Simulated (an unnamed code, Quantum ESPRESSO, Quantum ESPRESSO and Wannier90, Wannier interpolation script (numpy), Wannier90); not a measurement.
# FeCo: anomalous Hall and Nernst conductivities from Wannier functions

Aim: the intrinsic anomalous Hall and Nernst conductivities of FeCo, and how far they are converged.

Calculated with Quantum ESPRESSO and Wannier90; PBE, plane waves, spinors with spin–orbit coupling; Wannier interpolation.

## (1) The structure

It takes space group Pm-3m (No. 221, cubic). Conventional cell: a = 2.857 Å, b = 2.857 Å, c = 2.857 Å, α = 90.00°, β = 90.00°, γ = 90.00°. Nearest to Fe lie 8 Co at 2.47 Å. Nearest to Co lie 8 Fe at 2.47 Å. Farther neighbours are not listed.

Coordinates:

```cif
data_structure
_symmetry_space_group_name_H-M 'Pm-3m'
_symmetry_Int_Tables_number 221
_cell_length_a 2.8570
_cell_length_b 2.8570
_cell_length_c 2.8570
_cell_angle_alpha 90.000
_cell_angle_beta 90.000
_cell_angle_gamma 90.000
_cell_volume 23.32
loop_
_atom_site_label
_atom_site_type_symbol
_atom_site_symmetry_multiplicity
_atom_site_Wyckoff_symbol
_atom_site_fract_x
_atom_site_fract_y
_atom_site_fract_z
_atom_site_occupancy
Fe1 Fe 1 b 0.50000 0.50000 0.50000 1
Co1 Co 1 a 0.00000 0.00000 0.00000 1
```

The cell is taken from the Crystallography Open Database. 

## (2) SCF on spinors

Anomalous and spin Hall currents need spin–orbit coupling here, so the states are spinors from the start. The run fixes the density and the energy scale for the windows of the Wannier step. With the coupling on, the direction of the moments lowers the symmetry and decides which components may be finite.

Starting order: parallel moments, majority spin along (0.71, 0.71, 0.00).

scf.in

```
&control
  calculation = 'scf', prefix = 'w', outdir = './tmp', pseudo_dir = './pseudo'
/
&system
  ibrav = 0, nat = 2, ntyp = 2
  ecutwfc = 82
  occupations = 'smearing', smearing = 'fd', degauss = 0.003675
  nbnd = 55
  noncolin = .true., lspinorb = .true.
  starting_magnetization(1) = 0.263, angle1(1) = 90.0000, angle2(1) = 45.0000
  starting_magnetization(2) = 0.159, angle1(2) = 90.0000, angle2(2) = 45.0000
/
&electrons
  conv_thr = 1e-09, mixing_beta = 0.4, mixing_mode = 'plain', electron_maxstep = 100
/
CELL_PARAMETERS angstrom
 2.85700000 0.00000000 0.00000000
 0.00000000 2.85700000 0.00000000
 0.00000000 0.00000000 2.85700000
ATOMIC_SPECIES
 Fe 1.0 Fe.upf
 Co 1.0 Co.upf
ATOMIC_POSITIONS crystal
 Fe 0.50000000 0.50000000 0.50000000
 Co 0.00000000 0.00000000 0.00000000
K_POINTS automatic
 7 7 7 0 0 0
```

Started as:

```bash
> OMP_NUM_THREADS=1 mpirun -n 4 pw.x -nk 4 -in scf.in > scf.out
```

Output:

```text
[excerpt: banner, timings and solver notes left out]
Program PWSCF v.7.5 starts
     bravais-lattice index     =            0
     lattice parameter (alat)  =       5.3989  a.u.
     unit-cell volume          =     157.3719 (a.u.)^3
     number of atoms/cell      =            2
     number of atomic types    =            2
     number of electrons       =        33.00
     number of Kohn-Sham states=           55
     kinetic-energy cutoff     =      82.0000  Ry
     charge density cutoff     =     328.0000  Ry
     scf convergence threshold =      1.0E-09
     mixing beta               =       0.4000
     number of iterations used =            8  plain     mixing
     Exchange-correlation= PBE
                           (   1   4   3   4   0   0   0)
     Noncollinear calculation with spin-orbit
     celldm(1)=   5.398948  celldm(2)=   0.000000  celldm(3)=   0.000000
     celldm(4)=   0.000000  celldm(5)=   0.000000  celldm(6)=   0.000000
     crystal axes: (cart. coord. in units of alat)
               a(1) = (   1.000000   0.000000   0.000000 )
               a(2) = (   0.000000   1.000000   0.000000 )
               a(3) = (   0.000000   0.000000   1.000000 )
     reciprocal axes: (cart. coord. in units 2 pi/alat)
               b(1) = (  1.000000  0.000000  0.000000 )
               b(2) = (  0.000000  1.000000  0.000000 )
               b(3) = (  0.000000  0.000000  1.000000 )
     PseudoPot. # 1 for Fe read from file:
     ./pseudo/Fe.upf
     Pseudo is Norm-conserving + core correction, Zval = 16.0
     Generated using ONCVPSP code by D. R. Hamann
     PseudoPot. # 2 for Co read from file:
     ./pseudo/Co.upf
     Pseudo is Norm-conserving + core correction, Zval = 17.0
     Generated using ONCVPSP code by D. R. Hamann
     atomic species   valence    mass     pseudopotential
     Fe               16.00     1.00000     Fe( 1.00)
     Co               17.00     1.00000     Co( 1.00)
      8 Sym. Ops., with inversion, found
   Cartesian axes
     site n.     atom                  positions (alat units)
         1        Fe     tau(   1) = (   0.5000000   0.5000000   0.5000000  )
         2        Co     tau(   2) = (   0.0000000   0.0000000   0.0000000  )
     number of k points=    64  Fermi-Dirac smearing, width (Ry)=  0.0037
                       cart. coord. in units 2pi/alat
        k(    1) = (   0.0000000   0.0000000   0.0000000), wk =   0.0029155
        k(    2) = (   0.0000000   0.0000000   0.1428571), wk =   0.0058309
[... cut ...]
    15.9149  15.9261  16.3330  16.3747  16.4131  16.4666  16.4948  16.5803
    19.0053  19.0387  19.5828  19.8921  20.7861  22.2024  22.3150  23.3923
    24.7685  25.9379  26.3588  27.2917  28.5777  29.2269  30.5592  31.1369
    31.3602  31.8691  33.3564  33.9002  46.5772  46.6354  47.6818
          k =-0.2857 0.4286 0.4286 (  1968 PWs)   bands (ev):
   -77.9391 -76.0248 -70.6022 -67.4555 -42.1684 -41.7055 -40.6818 -39.4726
   -39.0077 -38.6574 -37.4135 -36.9450 -36.2607 -33.8215 -33.3499 -32.9754
    13.5777  13.8803  14.1350  14.1985  15.0656  15.0921  15.1079  15.3124
    15.9106  15.9268  16.3376  16.3819  16.4000  16.4717  16.4945  16.5791
    19.0061  19.0382  19.5827  19.8922  20.7858  22.2024  22.3153  23.3921
    24.7684  25.9380  26.3587  27.2918  28.5777  29.2269  30.5598  31.1333
    31.3637  31.8685  33.3563  33.9002  46.5772  46.6354  47.6821
          k = 0.4286-0.4286 0.4286 (  1944 PWs)   bands (ev):
   -77.9381 -76.0238 -70.6006 -67.4538 -42.1697 -41.7096 -40.6824 -39.4744
   -39.0127 -38.6584 -37.4186 -36.9538 -36.2655 -33.8270 -33.3601 -32.9808
    13.9526  14.1303  14.1305  14.6112  14.6174  14.6416  15.5937  15.7785
    15.7791  15.9728  16.1889  16.1891  16.3951  16.3956  16.4418  16.4430
    19.0256  19.0256  19.9048  19.9050  22.7032  23.9459  24.6867  24.6867
    25.6757  25.6759  26.5940  27.3237  27.4858  27.4862  28.2982  28.2992
    28.7157  29.2836  30.3801  31.0288  51.3746  51.3845  51.4105
     the Fermi energy is    18.4145 ev
!    total energy              =    -556.69030472 Ry
     estimated scf accuracy    <          8.3E-10 Ry
     smearing contrib. (-TS)   =      -0.00072981 Ry
     internal energy E=F+TS    =    -556.68957491 Ry
     The total energy is F=E-TS. E is the sum of the following terms:
     one-electron contribution =    -238.00835664 Ry
     hartree contribution      =     140.18202310 Ry
     xc contribution           =     -91.64717192 Ry
     ewald contribution        =    -367.21606944 Ry
     total magnetization       =     3.22     3.22     0.00 Bohr mag/cell
     absolute magnetization    =     4.89 Bohr mag/cell
     convergence has been achieved in  12 iterations
     XML data file, charge density, pseudopotentials, collected wavefunctions
     Called by init_run:
     Called by electrons:
     Called by c_bands:
     Called by *egterg:
     Called by h_psi:
                                        0.00s GPU  (     646 calls)
     General routines
     Parallel routines
=------------------------------------------------------------------------------=
   JOB DONE.
=------------------------------------------------------------------------------=
=------------------------------------------------------------------------------=
   JOB DONE.
=------------------------------------------------------------------------------=
```

Run time: 93 s. Hardware: 4 MPI ranks of Arm Neoverse N1, shared host.

This step gave:

| Property | Result |
| --- | --- |
| Fermi energy | 18.41 eV |
| magnetization | 3.22, 3.22, 0 μB |
| absolute magnetization | 4.89 μB |

Spin moment in the sphere by atom:

| atom | x (μB) | y (μB) | z (μB) | size |
| --- | --- | --- | --- | --- |
| Fe1 | 2.03 | 2.03 | 0.00 | 2.87 |
| Co2 | 1.29 | 1.29 | 0.00 | 1.82 |

The run ends ferromagnetic, in the typed pattern.

## (3) States along a path

A path that lies mostly off the mesh serves as the test of the interpolation.

bands.in

```
&control
  calculation = 'bands', prefix = 'w', outdir = './tmp', pseudo_dir = './pseudo', verbosity = 'low'
/
&system
  ibrav = 0, nat = 2, ntyp = 2
  ecutwfc = 82
  occupations = 'smearing', smearing = 'fd', degauss = 0.003675
  nbnd = 55
  noncolin = .true., lspinorb = .true.
  starting_magnetization(1) = 0.263, angle1(1) = 90.0000, angle2(1) = 45.0000
  starting_magnetization(2) = 0.159, angle1(2) = 90.0000, angle2(2) = 45.0000
/
&electrons
  conv_thr = 1e-09, mixing_beta = 0.4, mixing_mode = 'plain', electron_maxstep = 100, diago_full_acc = .true.
/
CELL_PARAMETERS angstrom
 2.85700000 0.00000000 0.00000000
 0.00000000 2.85700000 0.00000000
 0.00000000 0.00000000 2.85700000
ATOMIC_SPECIES
 Fe 1.0 Fe.upf
 Co 1.0 Co.upf
ATOMIC_POSITIONS crystal
 Fe 0.50000000 0.50000000 0.50000000
 Co 0.00000000 0.00000000 0.00000000
K_POINTS crystal_b
6
 0.00000000 0.00000000 0.00000000 10
 0.00000000 0.50000000 0.00000000 10
 0.50000000 0.50000000 0.00000000 10
 0.00000000 0.00000000 0.00000000 10
 0.50000000 0.50000000 0.50000000 10
 0.00000000 0.50000000 0.00000000 10
```

Started as:

```bash
> OMP_NUM_THREADS=1 mpirun -n 4 pw.x -nk 4 -in bands.in > bands.out
```

Output:

```text
[excerpt: banner, timings and solver notes left out]
[banner, memory and clock lines left out]
     bravais-lattice index     =            0
     lattice parameter (alat)  =       5.3989  a.u.
     unit-cell volume          =     157.3719 (a.u.)^3
     number of atoms/cell      =            2
     number of atomic types    =            2
     number of electrons       =        33.00
     number of Kohn-Sham states=           55
     kinetic-energy cutoff     =      82.0000  Ry
     charge density cutoff     =     328.0000  Ry
     Exchange-correlation= PBE
[...]
-77.9427 -76.0289 -70.6094 -67.4636 -42.1505 -41.6968 -40.6591 -39.4530
   -38.9990 -38.6324 -37.3898 -36.9362 -36.2311 -33.7930 -33.3399 -32.9397
    12.9861  13.0792  13.4836  13.6359  14.4562  14.6425  15.3844  15.4297
    15.7257  15.7794  16.0924  16.3681  16.7403  17.2189  17.2965  17.3016
    17.4174  17.5471  18.0399  18.1303  18.1688  19.1316  19.5477  20.5071
    33.9858  34.0991  34.1392  34.2468  34.5631  34.6023  34.6747  34.7244
    34.8291  34.9485  34.9538  35.7497  36.7390  37.1087  37.2147
     XML data file, pseudopotentials, collected wavefunctions
                                        0.00s GPU  (     455 calls)
                                        0.00s GPU  (     455 calls)
```

Elapsed: 42 s, on 4 MPI ranks.

## (4) Non-self-consistent run

This interface needs every point of a uniform mesh, without symmetry, and many empty states for the outer window.

nscf.in

```
&control
  calculation = 'nscf', prefix = 'w', outdir = './tmp', pseudo_dir = './pseudo', verbosity = 'low'
/
&system
  ibrav = 0, nat = 2, ntyp = 2
  ecutwfc = 82
  occupations = 'smearing', smearing = 'fd', degauss = 0.003675
  nbnd = 90
  noncolin = .true., lspinorb = .true.
  starting_magnetization(1) = 0.263, angle1(1) = 90.0000, angle2(1) = 45.0000
  starting_magnetization(2) = 0.159, angle1(2) = 90.0000, angle2(2) = 45.0000
  nosym = .true., noinv = .true.
/
&electrons
  conv_thr = 1e-09, mixing_beta = 0.4, mixing_mode = 'plain', electron_maxstep = 100, diago_full_acc = .true.
/
CELL_PARAMETERS angstrom
 2.85700000 0.00000000 0.00000000
 0.00000000 2.85700000 0.00000000
 0.00000000 0.00000000 2.85700000
ATOMIC_SPECIES
 Fe 1.0 Fe.upf
 Co 1.0 Co.upf
ATOMIC_POSITIONS crystal
 Fe 0.50000000 0.50000000 0.50000000
 Co 0.00000000 0.00000000 0.00000000
K_POINTS crystal
125
 0.0000000000 0.0000000000 0.0000000000 0.00800000
 0.0000000000 0.0000000000 0.2000000000 0.00800000
 0.0000000000 0.0000000000 0.4000000000 0.00800000
 ... (the rest of the uniform mesh)
```

Started as:

```bash
> OMP_NUM_THREADS=1 mpirun -n 4 pw.x -nk 4 -in nscf.in > nscf.out
```

Output:

```text
[excerpt: banner, timings and solver notes left out]
[banner, memory and clock lines left out]
     bravais-lattice index     =            0
     lattice parameter (alat)  =       5.3989  a.u.
     unit-cell volume          =     157.3719 (a.u.)^3
     number of atoms/cell      =            2
     number of atomic types    =            2
     number of electrons       =        33.00
     number of Kohn-Sham states=           90
     kinetic-energy cutoff     =      82.0000  Ry
     charge density cutoff     =     328.0000  Ry
[...]
new r_m :   0.3572 (alat units)  1.9287 (a.u.) for type    2
     The potential is recalculated from file :
     ./tmp/w.save/charge-density
     Starting wfcs are   40 randomized atomic wfcs +   50 random wfcs
     Band Structure Calculation
     End of band structure calculation
     Number of k-points >= 100: set verbosity='high' to print the bands.
     the Fermi energy is    18.4035 ev
     (compare with:    18.4145 eV, computed in scf)
     XML data file, pseudopotentials, collected wavefunctions
                                        0.00s GPU  (    1158 calls)
                                        0.00s GPU  (    1158 calls)
```

It took 3.4 min on 4 MPI ranks.

## (5) The interface to Wannier90

Overlaps between neighbouring points give spreads and the position operator; the spin matrices serve the spin current.

pw2wan.in

```
&inputpp
  outdir = './tmp', prefix = 'w', seedname = 'w'
  write_mmn = .true., write_amn = .true., write_spn = .true., spn_formatted = .true.
/
```

Started as:

```bash
> OMP_NUM_THREADS=1 mpirun -n 4 pw2wannier90.x -in pw2wan.in > pw2wannier90.out
```

Output:

```text
[excerpt: banner, timings and solver notes left out]
[banner, memory and clock lines left out]
     Reading nscf_save data
     ./tmp/w.save/
     IMPORTANT: XC functional enforced from input :
     Exchange-correlation= PBE
                           (   1   4   3   4   0   0   0)
     Any further DFT definition will be discarded
     Please, verify this is what you really want
     Reading collected, re-writing distributed wavefunctions
      Spin CASE ( non-collinear )
  Wannier mode is: standalone
  -----------------
  *** Reading nnkp
  -----------------
[...]
0.500000    0.500000    0.500000  1  1  1    1.000000
[... cut ...]
  *** Compute  A projections
  Number of local k points =      125
  AMN calculated
  ---------------
  *** Compute  M
  ---------------
  Number of local k points =      125
  MMN calculated
  ------------------
  *** Compute  Spin
  ------------------
  Number of local k points =      125
  SPIN calculated
  *** Orbital terms are not computed
  *** SHC terms are not computed
  ----------------
  *** Write bands
  ----------------
  *** Plot info is not printed
  *** Parity info is not printed
  ------------
  *** Stop pp
  ------------
     Internal routines:
     Internal routines:
```

Elapsed: 55 s, on 4 MPI ranks; 3.6 min of CPU time.

(Part 1 of 3 ends here.)

[Logs and program files are shortened in this print: banners, set-up blocks, solver, clock and traceback lines can be left out without a mark of their own.]

[Logs are printed without paths, hosts, clocks, repeated set-up lines and the standing remarks that a program may print on its own settings, such as how far it seeks lower states.]

[Hosts, paths, dates, database ids (printed as entryN), source tags and the programs' standing remarks are cut or masked in the printed files.]

[Where a cell is said to come from a database of computed structures, the database is the Materials Project.]

[Lattice constants of own cells that a recipe calls measured were typed without a cited source.]
